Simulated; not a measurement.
# Bands by layer and vacuum level of the (100) face of fcc Pd (6-atom slab), part 2 of 3

Aim: the bands that angle-resolved photoemission would see on the (100) face of fcc Pd (6-atom slab), and the vacuum level. Spin–orbit coupling is left out of the bands unless a step names it.

What experiments report for this system:
- Relaxation, change of first interlayer spacing d12 relative to bulk spacing, clean surface: 0.2 % (LEED I/V analysis; single crystal, flashed to 950 K and rapidly cooled in UHV; 150 K; Rapidly cleaned surface; best-fit LEED value described as negligible, no error bar given; measurement temperature not stated in this passage). “Effect of hydrogen on the atomic structure of Pd(001)”, 2004, arxiv:cond-mat/0411685.
- Core-level shift, Pd 3d5/2 surface component relative to bulk, towards lower binding energy: -0.4 eV (synchrotron XPS, photon energy 500 eV; clean sputtered and annealed Pd(100); from a two-component fit of overlapping peaks; overall resolution about 0.2 eV). “The pseudomorphic to bulk fcc phase transition of thin Ni films on Pd(100)”, 2004, arxiv:cond-mat/0401221.

DFT, PBEsol, plane-wave PAW, scalar-relativistic; PAW set soft_1.

So far, work function, upper face (eV): step 2 (relaxation) 5.22.

### Step 3. Bands by layer (continued)

A(k,E), top over k along the path and E. Zero: Fermi level.

Ten even steps from '0' (0.02 eV⁻¹) to '9' (3.83 eV⁻¹), each cell a mean:
```
000000011000341100011000110003
000010000101122001000100101011
000000100000112210001001000011
310100001010100100001000010111
652222243322100122111222433221
785334798658665544555447985586
478436544554445556554565455544
548875678743223379534556786432
132776755654444464765466656544
002364333465334632357753334653
221257644699887532345685447998
012543444446897433114534444468
124552222223224555555432222232
344685211122333443455532111223
556535423443111467654454235421
553112455323333223432224543233
320001233122221000000112321222
000001100100000000000011001000
000000111100000000000001110000
000000000000000000000000000000
000000000000000000000000000000
000000000000000000000000000000
```
Columns: k along the path (Å⁻¹) from 0 to 6.45 (not evenly spaced); rows upwards: E (eV) from -7.7 to 2.34.

A(k,E), middle over k along the path and E. Zero: Fermi level.

Ten even steps from '_' (0.02 eV⁻¹) to '@' (4.54 eV⁻¹), each cell a mean:
```
________________________::--______________________________::
________________________..::..________..__________________..
________________________..::::..__________________________::
________________________..____..____________________________
##--::..::::::--::::..::..____..::::..........::--::::..::..
##%%==......------::--======++++----****++::::------::--====
..--**--::::======----------::::==++::..----::======--------
====++++--++**####**--::----....--++::....==++**####++--::--
..::::**##++++++====----::::--::==--==::----==++++====----::
____....====--------::--::::--==::::--======--------------::
::::::..::++++::--**@@**======++--::==**++++##++::--##@@++==
__..::==----==++++==**%%@@@@**++--::....++**--==++++==**@@@@
....--====--::....--::--==++++------::----====::....--::--==
::::::++%%--::..........::::----::::::::----..............::
::::==**==--::....::::....__..==**++==++++==--::....::......
==++##--..----::::----::....::++++##%%**==--==--::::==--::..
##++..__....--++++::::======--____________::..--++==::--====
..________..__..____..______________________..__..__....____
__________..______..________________________..______..______
____________..____..__________________________..__..________
______________....______________________________....________
____________________________________________________________
```
Columns: k along the path (Å⁻¹) from 0 to 6.45 (not evenly spaced); rows upwards: E (eV) from -7.7 to 2.34.

Peaks of A(k,E) at the labelled points: for each region the eleven nearest the zero at most, each over 6 % of that point's highest, and the highest may be left out; weight and spread sum the levels within three half widths or 0.3 eV, so near peaks share levels. Peaks of the spectral function, the first 40 of 161 rows:

```tsv
point	weight on	E (eV)	A (1/eV)	weight near the peak	rms spread of levels (eV)
(½,0)	total	-4.84	8.518	4	0.11
(½,0)	total	-4.52	7.762	2	0
(½,0)	total	-4.14	7.242	2	0
(½,0)	total	-3.6	6.805	2	0
(½,0)	total	-2.5	6.613	2	0
(½,0)	total	-1.18	8.857	4	0.075
(½,0)	total	-1.08	8.954	4	0.075
(½,0)	total	-0.48	7.821	2	0
(½,0)	total	-0.12	14.1	4	0.011
(½,0)	total	0.26	14.23	4	0.003
(½,0)	total	0.6	7.68	2	0
(½,0)	top	-5.04	2.045	1.584	0.206
(½,0)	top	-4.84	2.93	1.15	0.105
(½,0)	top	-4.52	3.085	0.819	0
(½,0)	top	-4.14	2.938	0.826	0
(½,0)	top	-3.6	2.288	0.667	0
(½,0)	top	-2.5	2.093	0.631	0
(½,0)	top	-1.2	3.338	1.336	0.072
(½,0)	top	-0.5	3.367	0.922	0
(½,0)	top	-0.12	4.305	1.207	0.011
(½,0)	top	0.26	3.75	1	0.001
(½,0)	top	0.6	3.528	1	0
(½,0)	middle	-5.32	4.128	2.294	0.138
(½,0)	middle	-5.06	4.48	2.831	0.187
(½,0)	middle	-4.86	2.68	1.699	0.102
(½,0)	middle	-4.52	1.589	0.361	0
(½,0)	middle	-4.14	1.367	0.348	0
(½,0)	middle	-3.6	2.228	0.665	0
(½,0)	middle	-2.5	2.424	0.738	0
(½,0)	middle	-1.06	3.697	1.327	0.063
(½,0)	middle	-0.12	5.49	1.585	0.011
(½,0)	middle	0.26	6.727	2	0.001
Γ	total	-2.82	9.167	3	0.043
Γ	total	-2.38	7.325	2	0
Γ	total	-1.68	9.8	4	0.096
Γ	total	-1.22	11.61	5	0.157
Γ	total	-0.92	9.929	5	0.169
Γ	total	-0.7	5.855	3	0.106
Γ	total	-0.18	10.16	5	0.126
Γ	total	-0.06	9.738	6	0.158
```

The DOS has structure finer than the step of the table below, so its rows give means over 0.5 eV, whole bins alone (the curve runs from -8.82 to 4.78 eV). Peaks (eV: height): total -4.62: 11.3, -2.52: 16.4, -0.93: 12.9, -0.12: 15.9; Pd 4d -3.62: 10.6, -2.52: 15.6, -0.93: 12.2, -0.12: 15.1; Pd 5p* 1.77: 1.65, 2.58: 1.71, 3.17: 1.98, 4.67: 2.08; Pd 5s -4.72: 0.0899.

* holds the states left over by the projection beside any projected weight of its own. DOS against E, zero at the Fermi level; means over each step; values in states/eV/cell:

```tsv
E (eV)	total	Pd 4d	Pd 5p*	Pd 5s
-8.0	0	0	0	0
-7.5	9.1e-4	0	9.1e-4	0
-7.0	0.152	0.00247	0.149	6.6e-6
-6.5	0.314	0.0179	0.296	6.9e-5
-6.0	0.616	0.0887	0.527	5.7e-4
-5.5	1.62	0.970	0.639	0.0137
-5.0	7.19	6.30	0.825	0.0680
-4.5	11.1	10.3	0.704	0.0684
-4.0	9.46	8.97	0.454	0.0338
-3.5	9.84	9.47	0.356	0.0102
-3.0	10.4	9.90	0.452	0.00716
-2.5	14.6	13.9	0.659	0.00815
-2.0	10.4	9.88	0.488	0.00496
-1.5	12.1	11.5	0.612	0.00727
-1.0	12.4	11.7	0.631	0.00649
-0.5	12.2	11.5	0.685	0.00651
0.0	12.2	11.5	0.742	0.00488
0.5	2.73	1.69	1.03	0.00445
1.0	1.49	0.369	1.12	0.00262
1.5	1.59	0.301	1.28	0.00234
2.0	1.59	0.213	1.37	0.00136
2.5	1.79	0.194	1.60	0.00131
3.0	1.59	0.124	1.47	7.3e-4
3.5	1.87	0.119	1.75	5.5e-4
4.0	1.61	0.0796	1.53	3.7e-4
4.5	1.63	0.0661	1.57	2.4e-4
```

Sums over each group's atoms; a table of it gives point samples, which can step over narrow peaks. Table of DOS of the group by E, zero at the Fermi level; 7 of 10 lines; values in states/eV:

```tsv
E (eV)	other layers: Pd 4d	layer 1: Pd 4d	layer 2: Pd 4d	layer 3: Pd 4d	middle: Pd 4d	other layers: Pd 5s	layer 2: Pd 5s
-7.5	0	0	0	0	0	0	0
-7.0	6.9e-4	3.3e-4	3.6e-4	2.9e-4	2.9e-4	2.4e-6	1.3e-7
-6.5	0.00600	0.00263	0.00337	0.00225	0.00225	1.5e-5	7.2e-6
-6.0	0.0285	0.00878	0.0197	0.0173	0.0173	1.4e-4	1.2e-4
-5.5	0.168	0.0386	0.129	0.208	0.208	0.00224	0.00193
-5.0	1.38	0.231	1.15	1.67	1.67	0.0150	0.0127
-4.5	3.29	0.868	2.42	1.92	1.92	0.0243	0.0153
-4.0	3.16	1.28	1.88	1.26	1.26	0.0144	0.00398
-3.5	3.35	1.60	1.76	1.57	1.57	0.00345	0.00186
-3.0	2.84	1.33	1.51	1.90	1.90	0.00256	8.4e-4
-2.5	4.76	2.40	2.35	2.57	2.57	0.00313	0.00159
-2.0	3.47	2.36	1.11	1.39	1.39	0.00186	9.3e-4
-1.5	4.02	2.54	1.48	1.82	1.82	0.00258	0.00142
-1.0	4.31	2.76	1.55	1.71	1.71	0.00236	0.00140
-0.5	4.17	2.28	1.89	1.35	1.35	0.00233	0.00112
0.0	3.95	1.86	2.09	2.14	2.14	0.00146	7.1e-4
0.5	0.494	0.309	0.186	0.176	0.176	0.00138	7.8e-4
1.0	0.123	0.0552	0.0673	0.0659	0.0659	7.8e-4	4.4e-4
1.5	0.0904	0.0397	0.0507	0.0562	0.0562	6.9e-4	4.3e-4
2.0	0.0578	0.0261	0.0317	0.0376	0.0376	3.6e-4	2.4e-4
2.5	0.0639	0.0253	0.0385	0.0383	0.0383	4.2e-4	2.8e-4
3.0	0.0410	0.0168	0.0242	0.0223	0.0223	2.4e-4	1.6e-4
3.5	0.0380	0.0156	0.0224	0.0220	0.0220	1.7e-4	1.2e-4
4.0	0.0266	0.0107	0.0159	0.0151	0.0151	1.1e-4	6.2e-5
4.5	0.0195	0.00742	0.0120	0.0130	0.0130	6.4e-5	3.9e-5
```

This run's widths, added to any smearing of the DOS itself: Gaussian 0.15 eV, Lorentzian 0.1 eV plus 0.05 an eV of depth. Intensity against binding energy, zero at the Fermi level; values in % of the maximum within 13 eV:

```tsv
binding energy (eV)	21.2 eV	40.8 eV	400 eV	1486.7 eV	9251.7 eV
-1.0	1.89	1.92	1.89	1.89	1.89
-0.5	3.91	3.98	3.91	3.90	3.91
0.0	55.0	55.1	55.0	55.0	55.0
0.5	83.7	86.6	83.6	83.1	83.1
1.0	89.1	92.6	89.0	88.3	88.2
1.5	86.9	89.9	86.8	86.3	86.2
2.0	77.0	80.1	76.9	76.4	76.2
2.5	98.8	99.1	98.8	98.7	98.7
3.0	74.2	73.4	74.2	74.4	74.4
3.5	69.9	69.9	69.9	69.9	69.9
4.0	65.9	65.4	65.9	66.0	66.3
4.5	67.1	64.4	67.2	67.7	68.6
5.0	42.4	39.4	42.5	43.1	44.2
5.5	13.0	12.1	13.0	13.2	14.0
6.0	4.41	4.16	4.41	4.51	5.06
6.5	2.29	2.18	2.29	2.34	2.68
7.0	1.43	1.38	1.43	1.46	1.64
7.5	1.01	0.973	1.01	1.02	1.07
8.0	0.759	0.739	0.760	0.766	0.791
8.5	0.599	0.584	0.599	0.603	0.619
```

Maxima picked by a test of local sharpness, so broad peaks and shoulders can be missing; peaks within 0.45 eV of a curve's cut are left out. Valence peaks, by row:

```tsv
photon energy (eV)	binding energy (eV)	height (% of the maximum within 13 eV)	main shell	its share (%)
21.2	4.35	68.62	Pd 4d	99.9
21.2	3.55	70.45	Pd 4d	99.94
21.2	2.55	100	Pd 4d	99.93
21.2	1.55	87.65	Pd 4d	99.92
21.2	0.9	90.24	Pd 4d	99.92
21.2	0.2	97.98	Pd 4d	99.91
40.8	4.3	66.84	Pd 4d	99.98
40.8	3.55	70.55	Pd 4d	99.99
40.8	2.55	100	Pd 4d	99.99
40.8	1.6	90.75	Pd 4d	99.99
40.8	0.9	94.21	Pd 4d	99.99
40.8	0.2	98.95	Pd 4d	99.98
400	4.35	68.68	Pd 4d	99.87
400	3.55	70.45	Pd 4d	99.93
400	2.55	100	Pd 4d	99.93
400	1.55	87.57	Pd 4d	99.92
400	0.9	90.14	Pd 4d	99.92
400	0.2	97.96	Pd 4d	99.92
1487	4.35	69.06	Pd 4d	99.72
1487	3.55	70.42	Pd 4d	99.85
1487	2.55	100	Pd 4d	99.84
1487	1.55	87.04	Pd 4d	99.82
1487	0.9	89.44	Pd 4d	99.82
1487	0.2	97.79	Pd 4d	99.81
9252	4.35	69.73	Pd 4d	98.14
9252	3.55	70.42	Pd 4d	99.05
9252	2.55	100	Pd 4d	99.05
9252	1.55	86.94	Pd 4d	98.96
9252	0.9	89.28	Pd 4d	98.96
9252	0.2	97.84	Pd 4d	98.92
```

The planar mean, electrostatic potential oscillates, so the rows of the table below give means over windows of 1.92 Å about each position, cut where the curve ends. Its maxima inside the range that stand out by 2 % of the span (Å: eV): 7.5: -1.68, 9.4: -1.84, 11.4: -1.27, 13.4: -1.84, 15.2: -1.68. Its minima: 6.5: -15.7, 8.5: -15.9, 10.4: -16.0, 12.4: -16.0, 14.2: -15.9, 16.2: -15.7.

From the Fermi level. Table of planar mean, electrostatic potential by z; means over each step:

z (Å), planar mean, electrostatic potential (eV) and a bar from the least value:
```
     0.96        5.2 ##############################
     2.88        5.2 ##############################
     4.80        4.2 ############################
     6.72       -8.7 #
     8.64       -9.1 
    10.56       -9.0 
    12.48       -9.1 
    14.40       -9.1 
    16.32       -8.1 ##
    18.24        4.8 #############################
    20.16        5.2 ##############################
    22.08        5.2 ##############################
```

Shapes are the site's partial DOS without matrix elements, which overweights lines from ligand s bands. Intensity, Pd L-beta2 against emission energy less the core level's binding energy, zero at the Fermi level; read off at these points:

```tsv
emission energy less the core level's binding energy (eV)	intensity, Pd L-beta2 (% of the unpolarised maximum)
-8.750	7.73
-8.500	8.48
-8.250	9.36
-8.000	10.4
-7.750	11.6
-7.500	13.0
-7.250	14.7
-7.000	16.8
-6.750	19.3
-6.500	22.4
-6.250	26.2
-6.000	30.7
-5.750	36.2
-5.500	42.6
-5.250	49.6
-5.000	56.8
-4.750	63.9
-4.500	70.4
-4.250	76.0
-4.000	80.9
-3.750	85.1
-3.500	88.8
-3.250	92.2
-3.000	95.2
-2.750	97.6
-2.500	99.2
-2.250	99.9
-2.125	100.0
-2.000	99.9
-1.750	99.1
-1.500	97.7
-1.250	95.4
-1.000	92.1
-0.750	87.3
-0.500	81.0
-0.250	73.2
0.000	64.1
0.250	54.7
0.500	45.8
0.750	38.2
1.000	31.8
1.250	26.8
```

Sums over each group's atoms; left-over states aren't shared out by site. Site centres, by row:

```tsv
group	element	shell	occupied states	centre of occupied part (eV)	centre up to the window's top (eV)
layer 1	Pd	5s	0.01552	-3.665	-3.371
layer 1	Pd	4d	9.337	-2.045	-1.889
layer 2	Pd	5s	0.02239	-4.13	-3.797
layer 2	Pd	4d	9.301	-2.631	-2.426
layer 3	Pd	5s	0.02162	-4.324	-3.935
layer 3	Pd	4d	9.291	-2.634	-2.426
middle	Pd	5s	0.02162	-4.324	-3.935
middle	Pd	4d	9.291	-2.634	-2.426
other layers	Pd	5s	0.03791	-3.94	-3.622
other layers	Pd	4d	18.64	-2.337	-2.158
```

Window up to 4.8 eV. Shell moments, by row:

```tsv
element	shell	occupied states an atom	centre of occupied part (eV)	rms width of occupied part (eV)	centre up to the window's top (eV)	rms width up to the window's top (eV)
Pd	5p*	0.655	-3.293	2.003	0.482	3.302
Pd	4d	9.31	-2.436	1.496	-2.247	1.638
```

Shapes are the site's partial DOS without matrix elements, which overweights lines from ligand s bands. Emission peaks, by row:

```tsv
line	energy (eV)	height (%)
Pd L-beta2	-2.15	100
```

The spectra weight each projected shell by its atomic cross section (Dirac–Hartree–Slater) and angular factor, for unpolarised light with the analyser at 45° from the beam. Broadening, on top of any smearing of the DOS itself: a Gaussian of 0.15 eV and a Lorentzian of 0.1 eV plus 0.05 times the binding energy (full widths), Fermi edge at 300 K. Each atom is damped by exp[−depth/(λ cos θ)], θ = 0° from the normal, λ from the universal curve. Curves are cut 10 eV under the photon energy, above any shell that the free atom's threshold puts out of reach, or at the lower edge of the window: 8.8 eV at 21.2 eV, 8.8 eV at 40.8 eV, 8.8 eV at 400 eV, 8.8 eV at 1486.7 eV and 8.8 eV at 9251.7 eV. A star in tables and legends marks shells that hold the states left over by the projection (6.4 % of the filled ones), a stand-in for orbitals that the files don't project on. Dipole terms alone, which is rough above 3 keV; no background, satellites or final-state effects.

How the area divides among the shells (%):

```tsv
shell	21.2 eV	40.8 eV	400 eV	1486.7 eV	9251.7 eV
Pd 4d	99.9	100.0	99.9	99.7	98.5
```

Regions along c: top from 13.3 to 20.1 Å, middle from 9.4 to 13.3 Å.

States with weight above 0.08 nearest the zero at (½,0) of the zone, within the window kept, -7.0 to 2.4 eV (levels that the program groups as degenerate share a row):

```tsv
E (eV)	weight, total	weight, top	weight, middle
-3.61	2.00	0.67	0.67
-2.50	2.00	0.63	0.74
-1.21	2.00	0.85	0.30
-1.06	2.00	0.49	1.03
-0.49	2.00	0.92	0.15
-0.13	2.00	0.60	0.80
-0.11	2.00	0.61	0.78
0.26	2.00	0.01	1.97
0.26	2.00	0.98	0.03
0.61	2.00	1.00	0.00
```

States with weight above 0.08 nearest the zero at Γ of the zone, within the window kept, -7.0 to 2.4 eV (levels that the program groups as degenerate share a row):

```tsv
E (eV)	weight, total	weight, top	weight, middle
-1.20	1.00	0.41	0.17
-1.02	1.00	0.41	0.19
-0.91	2.00	0.57	0.85
-0.68	1.00	0.32	0.35
-0.36	1.00	0.21	0.59
-0.19	2.00	0.93	0.15
-0.06	1.00	0.48	0.04
0.00	1.00	0.39	0.22
0.20	2.00	0.61	0.79
0.25	1.00	0.36	0.27
```

States with weight above 0.08 nearest the zero at (0,½) of the zone, within the window kept, -7.0 to 2.4 eV (levels that the program groups as degenerate share a row):

```tsv
E (eV)	weight, total	weight, top	weight, middle
-2.44	2.00	0.80	0.39
-1.84	2.00	0.69	0.62
-1.48	2.00	0.80	0.40
-0.93	2.00	0.51	0.98
-0.36	2.00	0.63	0.73
-0.33	2.00	0.90	0.21
-0.04	2.00	0.66	0.69
1.43	2.00	0.57	0.86
2.09	2.00	0.78	0.44
2.28	2.00	0.68	0.64
```

States with weight above 0.08 nearest the zero at (½,½) of the zone, within the window kept, -7.0 to 2.4 eV (levels that the program groups as degenerate share a row):

```tsv
E (eV)	weight, total	weight, top	weight, middle
-2.44	2.00	0.80	0.39
-1.84	2.00	0.69	0.62
-1.48	2.00	0.80	0.40
-0.93	2.00	0.51	0.98
-0.36	2.00	0.63	0.73
-0.33	2.00	0.90	0.21
-0.04	2.00	0.66	0.69
1.43	2.00	0.57	0.86
2.09	2.00	0.78	0.44
2.28	2.00	0.68	0.64
```

The largest force component on a free atom is 0.004 eV/Å, so the atoms are at rest for these settings too. At the Fermi level the DOS is 13.22 states/eV a cell, and on the broadened curves Pd 4d holds 95 % of the total there.

Cost of the run (SCF, states at listed k-points and DOS, PBEsol, Pd, 6 atoms, k-mesh 18×18×1, cutoff 420 eV): 7.7 s of wall time on 8 threads of Arm Neoverse V2, shared host.

(Part 2 of 3 ends here.)

[Logs are printed without paths, hosts, clocks, repeated set-up lines and the standing remarks that a program may print on its own settings, such as how far it seeks lower states.]

[Hosts, paths, dates, database ids (printed as entryN), source tags and the programs' standing remarks are cut or masked in the printed files.]

[Maps of the electrostatic potential energy from the program leave out the sawtooth potential of an applied field or a dipole correction, so their vacuum need not be flat; work functions include it.]
